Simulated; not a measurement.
## MnGa2S4: parallel and opposed starts

Does MnGa2S4 prefer parallel or opposed moments?

Program: an electronic-structure code. Level of theory: PBEsol with U = 2.4 eV on Mn d; plane-wave spin-polarised DFT, collinear, default PAW files, self-consistent single point. Results are calculated unless marked as measured.

Most raw output is cut from this account.

In doubt: couplings from runs with rigid moments are approximate, which bears on exchange couplings and what follows from them.

**1. Set-up**

Symmetry: Pm, No. 6, monoclinic system. The conventional cell has a = 6.237 Å, b = 3.710 Å, c = 6.778 Å, α = 90.00°, β = 90.33°, γ = 90.00°. Mn has 4 S at 2.39 to 2.45 Å nearest. Nearest to Ga lie 4 S at 2.21 to 2.42 Å. Nearest to Ga lie 4 S at 2.22 to 2.40 Å. Nearest to S lie 2 Ga at 2.34 Å and 1 Mn at 2.39 Å. Nearest to S lie 2 Ga at 2.40 to 2.42 Å and 2 Mn at 2.45 Å. Farther neighbours and most contacts between anions are not listed.

**2. Run 1 (ferro +)**

The first start has every moment pointing the same way.

input.yaml

```yaml
crystal:
  lattice:
    - [6.237038, 0.0, 0.0]
    - [0.0, 3.709567, 0.0]
    - [-0.039291, 0.0, 6.778263]
  atoms:
    - { symbol: Mn, position: [0.367017, 0.0, 0.65251], spin: 4.5 }
    - { symbol: Ga, position: [0.901603, 0.5, 0.851202] }
    - { symbol: Ga, position: [0.354356, 0.5, 0.168727] }
    - { symbol: S, position: [0.983447, 0.0, 0.656303] }
    - { symbol: S, position: [0.507831, 0.0, 0.324593] }
    - { symbol: S, position: [0.512963, 0.5, 0.846913] }
    - { symbol: S, position: [0.997783, 0.5, 0.165751] }
magnetization:
  spin_polarized: true
kpoints:
  mp_grid: { grid: [6, 8, 6] }
hamiltonian:
  xc: pbesol
  hubbard:
    sites: [{ species: Mn, l: d, u_eff: 2.4 }]
    projectors: ortho-atomic
scf:
  occupations: { method: fermi_dirac, width: 0.1 }
checkpoint:
  write: ground.run
  compress: false
  write_wavefunctions: false
  write_every: 100000
```

Run with:

```
$ dft run input.yaml --threads 4 --pin off --max-ram 8192MiB --backend cpu --events-out ev --progress --plain --runs-dir out
```

Elapsed: 36 s, on 4 threads of Arm Neoverse V2, shared host; peak memory 1.3 GiB; 2.4 min of CPU time.

Site moment by atom:

```csv
atom,site moment (μB)
Mn1,4.19
Ga2,0.01
Ga3,0.01
S4,0.02
S5,0.02
S6,0.04
S7,0.01
```

The run ends ferromagnetic, with moments up to 4.19 μB.

**3. Start 2: antiferro q=(1/2,1/2,0) +−**

Wavevectors q are in fractions of the reciprocal vectors of the first cell as typed.

Opposed moments come next.

The shells start from the occupation matrices of the lowest run so far, in the hope that the orders share one orbital state.

The cell is doubled to 14 atoms to hold this order.

input.yaml

```yaml
crystal:
  lattice:
    - [12.474076, 0.0, 0.0]
    - [6.237038, 3.709567, 0.0]
    - [-0.039291, 0.0, 6.778263]
  atoms:
    - { symbol: Mn, position: [0.1835085, 0.0, 0.65251], spin: 4.5 }
    - { symbol: Mn, position: [0.6835085, 0.0, 0.65251], spin: -4.5 }
    - { symbol: Ga, position: [0.2008015, 0.5, 0.851202] }
    - { symbol: Ga, position: [0.7008015, 0.5, 0.851202] }
    - { symbol: Ga, position: [0.927178, 0.5, 0.168727] }
    - { symbol: Ga, position: [0.427178, 0.5, 0.168727] }
    - { symbol: S, position: [0.4917235, 0.0, 0.656303] }
    - { symbol: S, position: [0.9917235, 0.0, 0.656303] }
    - { symbol: S, position: [0.2539155, 0.0, 0.324593] }
    - { symbol: S, position: [0.7539155, 0.0, 0.324593] }
    - { symbol: S, position: [0.0064815, 0.5, 0.846913] }
    - { symbol: S, position: [0.5064815, 0.5, 0.846913] }
    - { symbol: S, position: [0.2488915, 0.5, 0.165751] }
    - { symbol: S, position: [0.7488915, 0.5, 0.165751] }
magnetization:
  spin_polarized: true
kpoints:
  mp_grid: { grid: [5, 10, 5] }
hamiltonian:
  xc: pbesol
  hubbard:
    occupation_matrices:
      a0_more:
        matrix:
          - [0.9888, -0.004, 0.0, 0.0018, 0.0]
          - [-0.004, 0.9911, 0.0, -0.0011, 0.0]
          - [0.0, 0.0, 0.9887, 0.0, 0.0024]
          - [0.0018, -0.0011, 0.0, 0.9883, 0.0]
          - [0.0, 0.0, 0.0024, 0.0, 0.9903]
      a0_less:
        matrix:
          - [0.0946, 0.0208, 0.0, -0.0243, 0.0]
          - [0.0208, 0.0762, 0.0, 0.0245, 0.0]
          - [0.0, 0.0, 0.0782, 0.0, -0.0336]
          - [-0.0243, 0.0245, 0.0, 0.0894, 0.0]
          - [0.0, 0.0, -0.0336, 0.0, 0.0519]
    sites:
      - { site: 0, l: d, u_eff: 2.4, starting_ns: [{ spin: up, occupation_matrix: a0_more }, { spin: down, occupation_matrix: a0_less }] }
      - { site: 1, l: d, u_eff: 2.4, starting_ns: [{ spin: up, occupation_matrix: a0_less }, { spin: down, occupation_matrix: a0_more }] }
    projectors: ortho-atomic
scf:
  occupations: { method: fermi_dirac, width: 0.1 }
  lower_state_search: "off"
checkpoint:
  write: ground.run
  compress: false
  write_wavefunctions: false
  write_every: 100000
```

Run time: 65 s. Hardware: 4 threads; peak memory 3.1 GiB; 4.3 min of CPU time.

Site moment by atom:

```csv
atom,site moment (μB)
Mn1,4.16
Mn2,-4.16
Ga3,0.00
Ga4,0.00
Ga5,0.00
Ga6,0.00
S7,-0.01
S8,0.01
S9,0.00
S10,0.00
S11,0.00
S12,0.00
S13,0.00
S14,0.00
```

The run ends antiferromagnetic, with moments up to 4.16 μB, 8.19 meV an atom below the first run in free energy.

**4. Order 3, typed as antiferro q=(0,1/2,0) +−**

A self-consistent run from these starting moments shows which magnetic state they lead to.

The shells start from the occupation matrices of the lowest run so far, in the hope that the orders share one orbital state.

The cell is doubled to 14 atoms to hold this order.

This run holds the same structure in another cell (a 12.474 → 6.237 Å, b 7.257 → 7.419 Å, α 90.3 → 90.0°, γ 30.7 → 90.0°).

input.yaml

```yaml
crystal:
  lattice:
    - [6.237038, 0.0, 0.0]
    - [0.0, 7.419134, 0.0]
    - [-0.039291, 0.0, 6.778263]
  atoms:
    - { symbol: Mn, position: [0.367017, 0.0, 0.65251], spin: 4.5 }
    - { symbol: Mn, position: [0.367017, 0.5, 0.65251], spin: -4.5 }
    - { symbol: Ga, position: [0.901603, 0.25, 0.851202] }
    - { symbol: Ga, position: [0.901603, 0.75, 0.851202] }
    - { symbol: Ga, position: [0.354356, 0.25, 0.168727] }
    - { symbol: Ga, position: [0.354356, 0.75, 0.168727] }
    - { symbol: S, position: [0.983447, 0.0, 0.656303] }
    - { symbol: S, position: [0.983447, 0.5, 0.656303] }
    - { symbol: S, position: [0.507831, 0.0, 0.324593] }
    - { symbol: S, position: [0.507831, 0.5, 0.324593] }
    - { symbol: S, position: [0.512963, 0.25, 0.846913] }
    - { symbol: S, position: [0.512963, 0.75, 0.846913] }
    - { symbol: S, position: [0.997783, 0.25, 0.165751] }
    - { symbol: S, position: [0.997783, 0.75, 0.165751] }
magnetization:
  spin_polarized: true
kpoints:
  mp_grid: { grid: [6, 4, 6] }
hamiltonian:
  xc: pbesol
  hubbard:
    occupation_matrices:
      a0_more:
        matrix:
          - [0.9879, -0.0037, 0.0, 0.0009, 0.0]
          - [-0.0037, 0.9906, 0.0, -0.0009, 0.0]
          - [0.0, 0.0, 0.9856, 0.0, 0.0044]
          - [0.0009, -0.0009, 0.0, 0.987, 0.0]
          - [0.0, 0.0, 0.0044, 0.0, 0.9885]
      a0_less:
        matrix:
          - [0.0981, 0.0192, 0.0, -0.0213, 0.0]
          - [0.0192, 0.079, 0.0, 0.0225, 0.0]
          - [0.0, 0.0, 0.0885, 0.0, -0.0407]
          - [-0.0213, 0.0225, 0.0, 0.0922, 0.0]
          - [0.0, 0.0, -0.0407, 0.0, 0.0575]
    sites:
      - { site: 0, l: d, u_eff: 2.4, starting_ns: [{ spin: up, occupation_matrix: a0_more }, { spin: down, occupation_matrix: a0_less }] }
      - { site: 1, l: d, u_eff: 2.4, starting_ns: [{ spin: up, occupation_matrix: a0_less }, { spin: down, occupation_matrix: a0_more }] }
    projectors: ortho-atomic
scf:
  occupations: { method: fermi_dirac, width: 0.1 }
  lower_state_search: "off"
checkpoint:
  write: ground.run
  compress: false
  write_wavefunctions: false
  write_every: 100000
```

The job ended after 47 s (4 threads; peak memory 2.4 GiB; 3.1 min of CPU time).

Site moment by atom:

```csv
atom,site moment (μB)
Mn1,4.16
Mn2,-4.16
Ga3,0.00
Ga4,0.00
Ga5,0.00
Ga6,0.00
S7,0.01
S8,-0.01
S9,0.01
S10,-0.01
S11,0.00
S12,0.00
S13,0.00
S14,0.00
```

The run ends antiferromagnetic, with moments up to 4.16 μB, 8.38 meV an atom below the first run in free energy.

**5. Start 4: antiferro q=(1/2,0,0) +−**

The density is converged from the given moments; the state reached depends on that start.

To compare like with like, the orbital state of the lowest run so far is carried over.

The cell is doubled to 14 atoms to hold this order.

This run holds the same structure in another cell (a 6.237 → 12.474 Å, b 7.419 → 3.710 Å).

input.yaml

```yaml
crystal:
  lattice:
    - [12.474076, 0.0, 0.0]
    - [0.0, 3.709567, 0.0]
    - [-0.039291, 0.0, 6.778263]
  atoms:
    - { symbol: Mn, position: [0.1835085, 0.0, 0.65251], spin: 4.5 }
    - { symbol: Mn, position: [0.6835085, 0.0, 0.65251], spin: -4.5 }
    - { symbol: Ga, position: [0.4508015, 0.5, 0.851202] }
    - { symbol: Ga, position: [0.9508015, 0.5, 0.851202] }
    - { symbol: Ga, position: [0.177178, 0.5, 0.168727] }
    - { symbol: Ga, position: [0.677178, 0.5, 0.168727] }
    - { symbol: S, position: [0.4917235, 0.0, 0.656303] }
    - { symbol: S, position: [0.9917235, 0.0, 0.656303] }
    - { symbol: S, position: [0.2539155, 0.0, 0.324593] }
    - { symbol: S, position: [0.7539155, 0.0, 0.324593] }
    - { symbol: S, position: [0.2564815, 0.5, 0.846913] }
    - { symbol: S, position: [0.7564815, 0.5, 0.846913] }
    - { symbol: S, position: [0.4988915, 0.5, 0.165751] }
    - { symbol: S, position: [0.9988915, 0.5, 0.165751] }
magnetization:
  spin_polarized: true
kpoints:
  mp_grid: { grid: [3, 8, 6] }
hamiltonian:
  xc: pbesol
  hubbard:
    occupation_matrices:
      a0_more:
        matrix:
          - [0.9878, -0.0038, 0.0, 0.001, 0.0]
          - [-0.0038, 0.9907, 0.0, -0.0008, 0.0]
          - [0.0, 0.0, 0.9855, 0.0, 0.0043]
          - [0.001, -0.0008, 0.0, 0.9869, 0.0]
          - [0.0, 0.0, 0.0043, 0.0, 0.9885]
      a0_less:
        matrix:
          - [0.0985, 0.0194, 0.0, -0.0219, 0.0]
          - [0.0194, 0.0786, 0.0, 0.0225, 0.0]
          - [0.0, 0.0, 0.0892, 0.0, -0.0405]
          - [-0.0219, 0.0225, 0.0, 0.0927, 0.0]
          - [0.0, 0.0, -0.0405, 0.0, 0.0574]
    sites:
      - { site: 0, l: d, u_eff: 2.4, starting_ns: [{ spin: up, occupation_matrix: a0_more }, { spin: down, occupation_matrix: a0_less }] }
      - { site: 1, l: d, u_eff: 2.4, starting_ns: [{ spin: up, occupation_matrix: a0_less }, { spin: down, occupation_matrix: a0_more }] }
    projectors: ortho-atomic
scf:
  occupations: { method: fermi_dirac, width: 0.1 }
  lower_state_search: "off"
checkpoint:
  write: ground.run
  compress: false
  write_wavefunctions: false
  write_every: 100000
```

The job ended after 40 s (4 threads; peak memory 2.2 GiB).

The run ends antiferromagnetic, with moments up to 4.19 μB, 0.778 meV an atom below the first run in free energy.

**6. Start 5: antiferro q=(1/2,1/2,0) +−**

The same order again, its shells started from the orbital state of the lowest run.

input.yaml, the sections that differ from step 5:

```yaml
crystal:
  lattice:
    - [12.474076, 0.0, 0.0]
    - [6.237038, 3.709567, 0.0]
    - [-0.039291, 0.0, 6.778263]
  atoms:
    - { symbol: Mn, position: [0.1835085, 0.0, 0.65251], spin: 4.5 }
    - { symbol: Mn, position: [0.6835085, 0.0, 0.65251], spin: -4.5 }
    - { symbol: Ga, position: [0.2008015, 0.5, 0.851202] }
    - { symbol: Ga, position: [0.7008015, 0.5, 0.851202] }
    - { symbol: Ga, position: [0.927178, 0.5, 0.168727] }
    - { symbol: Ga, position: [0.427178, 0.5, 0.168727] }
    - { symbol: S, position: [0.4917235, 0.0, 0.656303] }
    - { symbol: S, position: [0.9917235, 0.0, 0.656303] }
    - { symbol: S, position: [0.2539155, 0.0, 0.324593] }
    - { symbol: S, position: [0.7539155, 0.0, 0.324593] }
    - { symbol: S, position: [0.0064815, 0.5, 0.846913] }
    - { symbol: S, position: [0.5064815, 0.5, 0.846913] }
    - { symbol: S, position: [0.2488915, 0.5, 0.165751] }
    - { symbol: S, position: [0.7488915, 0.5, 0.165751] }
kpoints:
  mp_grid: { grid: [5, 10, 5] }
# magnetization, hamiltonian, scf, checkpoint: as in step 5
```

It took 65 s on 4 threads; peak memory 3.1 GiB.

The run ends antiferromagnetic, with moments up to 4.16 μB, 8.19 meV an atom below the first run in free energy.

It ends on the same state as the earlier run of this order.

**7. Order 6, typed as ferro +**

An open shell under U can end in several orbital states, so this order is run again from the occupation matrices of the lowest run so far.

input.yaml

```yaml
crystal:
  lattice:
    - [6.237038, 0.0, 0.0]
    - [0.0, 3.709567, 0.0]
    - [-0.039291, 0.0, 6.778263]
  atoms:
    - { symbol: Mn, position: [0.367017, 0.0, 0.65251], spin: 4.5 }
    - { symbol: Ga, position: [0.901603, 0.5, 0.851202] }
    - { symbol: Ga, position: [0.354356, 0.5, 0.168727] }
    - { symbol: S, position: [0.983447, 0.0, 0.656303] }
    - { symbol: S, position: [0.507831, 0.0, 0.324593] }
    - { symbol: S, position: [0.512963, 0.5, 0.846913] }
    - { symbol: S, position: [0.997783, 0.5, 0.165751] }
magnetization:
  spin_polarized: true
kpoints:
  mp_grid: { grid: [6, 8, 6] }
hamiltonian:
  xc: pbesol
  hubbard:
    occupation_matrices:
      a0_more:
        matrix:
          - [0.9878, -0.0038, 0.0, 0.001, 0.0]
          - [-0.0038, 0.9907, 0.0, -0.0008, 0.0]
          - [0.0, 0.0, 0.9855, 0.0, 0.0043]
          - [0.001, -0.0008, 0.0, 0.9869, 0.0]
          - [0.0, 0.0, 0.0043, 0.0, 0.9885]
      a0_less:
        matrix:
          - [0.0985, 0.0194, 0.0, -0.0219, 0.0]
          - [0.0194, 0.0786, 0.0, 0.0225, 0.0]
          - [0.0, 0.0, 0.0892, 0.0, -0.0405]
          - [-0.0219, 0.0225, 0.0, 0.0927, 0.0]
          - [0.0, 0.0, -0.0405, 0.0, 0.0574]
    sites:
      - { site: 0, l: d, u_eff: 2.4, starting_ns: [{ spin: up, occupation_matrix: a0_more }, { spin: down, occupation_matrix: a0_less }] }
    projectors: ortho-atomic
scf:
  occupations: { method: fermi_dirac, width: 0.1 }
  lower_state_search: "off"
checkpoint:
  write: ground.run
  compress: false
  write_wavefunctions: false
  write_every: 100000
```

Elapsed: 36 s, on 4 threads; peak memory 1.3 GiB; 2.4 min of CPU time.

The run ends ferromagnetic, with moments up to 4.19 μB.

It ends on the same state as the earlier run of this order.

**8. Ranking**

Lowest of the starts tried; no proof of the ground state. Ranking, by row:

```csv
typed order,final state,order kept,energy over the lowest (meV an atom),energy (meV a magnetic atom),largest moment (μB),net moment (μB a cell),atoms
"antiferro q=(0,1/2,0) +-",antiferromagnetic,yes,0,0,4.156,0,14
"antiferro q=(1/2,1/2,0) +-",antiferromagnetic,yes,0.191,1.339,4.157,0,14
"antiferro q=(1/2,0,0) +-",antiferromagnetic,yes,7.602,53.21,4.186,0,14
ferro +,ferromagnetic,yes,8.38,58.66,4.19,4.999,7
```

**9. Check by the couplings**

Couplings from a run on the lowest state (rigid moments), the nearest shells, then any above a tenth of the largest J:

```csv
pair,distance (Å),mean J (meV),range within the shell (meV)
Mn–Mn,3.71,-13.2,0
Mn–Mn,6.24,-0.485,0
Mn–Mn,6.78,-0.320,0
Mn–Mn,7.26,-0.459,0
Mn–Mn,7.42,-0.0735,0
Mn–Mn,7.73,-0.494,0
Mn–Mn,9.18,-0.0698,0
Mn–Mn,9.24,-0.0240,0
```

With E = −Σ J e·e over ordered pairs, summed pair by pair out to 11.81 Å, the orders cost (meV a magnetic atom):

```csv
typed order,self-consistent,from the couplings
"antiferro q=(0,1/2,0) +-",0.0,0.0
"antiferro q=(1/2,1/2,0) +-",1.3,1.6
"antiferro q=(1/2,0,0) +-",53.2,54.4
ferro +,58.7,60.7
```

**10. Outcome**

| Quantity | Value |
| --- | --- |
| lowest state found | antiferromagnetic (typed antiferro q=(0,1/2,0) +−) |
| largest site moment in that state | 4.16 μB |
| net moment a cell in that state | 0 μB |
| next state | antiferromagnetic, 1.34 meV a magnetic atom higher |

What this shows: Of the runs that finished, the antiferromagnetic state from the start «antiferro q=(0,1/2,0) +−» lies lowest, with moments up to 4.16 μB, 1.3 meV a magnetic atom below the next, another antiferromagnetic state. The two lowest states lie so close that the mesh, the functional or spin–orbit coupling could swap them. The moments on Mn change by no more than 1 % between the orders, so they keep their size. The couplings rank the orders as the self-consistent runs do; the largest miss is 2.02 meV, on an order at 58.7 meV.

**Limits.** The k meshes of the cells are not all equivalent, which blurs small differences. Only 4 distinct collinear end states were compared; further patterns, canted and longer-period orders are not in the ranking. The cell is a computed entry of a database, at its computed volume; whether it is the phase that this substance takes at low temperature was not checked, so the results belong to this structure alone. The program's own search for lower states was off in the run that this rests on.

[Logs and program files are shortened in this print: banners, set-up blocks, solver, clock and traceback lines can be left out without a mark of their own.]

[Logs are printed without paths, hosts, clocks, repeated set-up lines and the standing remarks that a program may print on its own settings, such as how far it seeks lower states.]

[Hosts, paths, dates, database ids (printed as entryN), source tags and the programs' standing remarks are cut or masked in the printed files.]

[Where a cell is said to come from a database of computed structures, the database is the Materials Project.]
